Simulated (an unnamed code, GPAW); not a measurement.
Ga2SeS sheet (P3m1):

```xyz
4
Lattice="3.6296 0.0000 0.0000 1.8148 3.1433 0.0000 0.0000 0.0000 20.5674" Properties=species:S:1:pos:R:3 pbc="T T T"
Se    3.6296    0.0000   12.5978
Ga    3.6296    2.0955   11.4010
Ga    3.6296    2.0955    9.0016
S     1.8148    1.0478    7.9696
```

How large are the leading components of χ(2) far below the gap, by density functional theory with LDA and PBE, without spin-orbit coupling?

By program:

| component | GPAW, LDA, without local fields, mesh 17×17×1 (nm·pm/V) | unnamed code, PBE, with local fields (nm·pm/V) |
| --- | --- | --- |
| xxy | 7.7 | 9.9 |
| xxz | 4.6 | - |
| yyy | - | 9.9 |
| zxx | 9.2 | - |
| zzz | 10.1 | 0.1 |

Sizes are given without sign; a dash marks a component that a run didn't give. The space group P3m1 has no centre of inversion. Far below the gap xxz and zxx should agree (Kleinman symmetry); where they don't, the sum isn't converged. The columns differ in physics, since local fields as a rule lower χ(2), and sums over mesh points converge slowly, so differences of tens of per cent are common.

Note: cells built here by substitution need not match a known phase.

Measured cost of this study's runs, whether or not they are used above (Ga2SeS, 4 atoms), on shared hosts:

| program | run | level | k-mesh | cutoff | hardware | wall time |
| --- | --- | --- | --- | --- | --- | --- |
| unnamed code | cell relaxation | LDA | 7×7×1 | 420 eV | 1 thread of Arm Neoverse V2 | 33 s |
| unnamed code | cell relaxation | PBE | 8×8×1 | 420 eV | 4 threads of Intel Xeon Platinum 8559C (Emerald Rapids) | 11 s |
| unnamed code | SCF and bands | PBE | 8×8×1 | 420 eV | 4 threads of Intel Xeon Platinum 8559C (Emerald Rapids) | 9 s |
| unnamed code | dielectric response | PBE | 8×8×1 | 420 eV | 4 threads of Intel Xeon Platinum 8559C (Emerald Rapids) | 15 min |

Each time is that of one step. Some steps read the files of earlier runs, which need not all be listed here.

[Logs are printed without paths, hosts, clocks, repeated set-up lines and the standing remarks that a program may print on its own settings, such as how far it seeks lower states.]
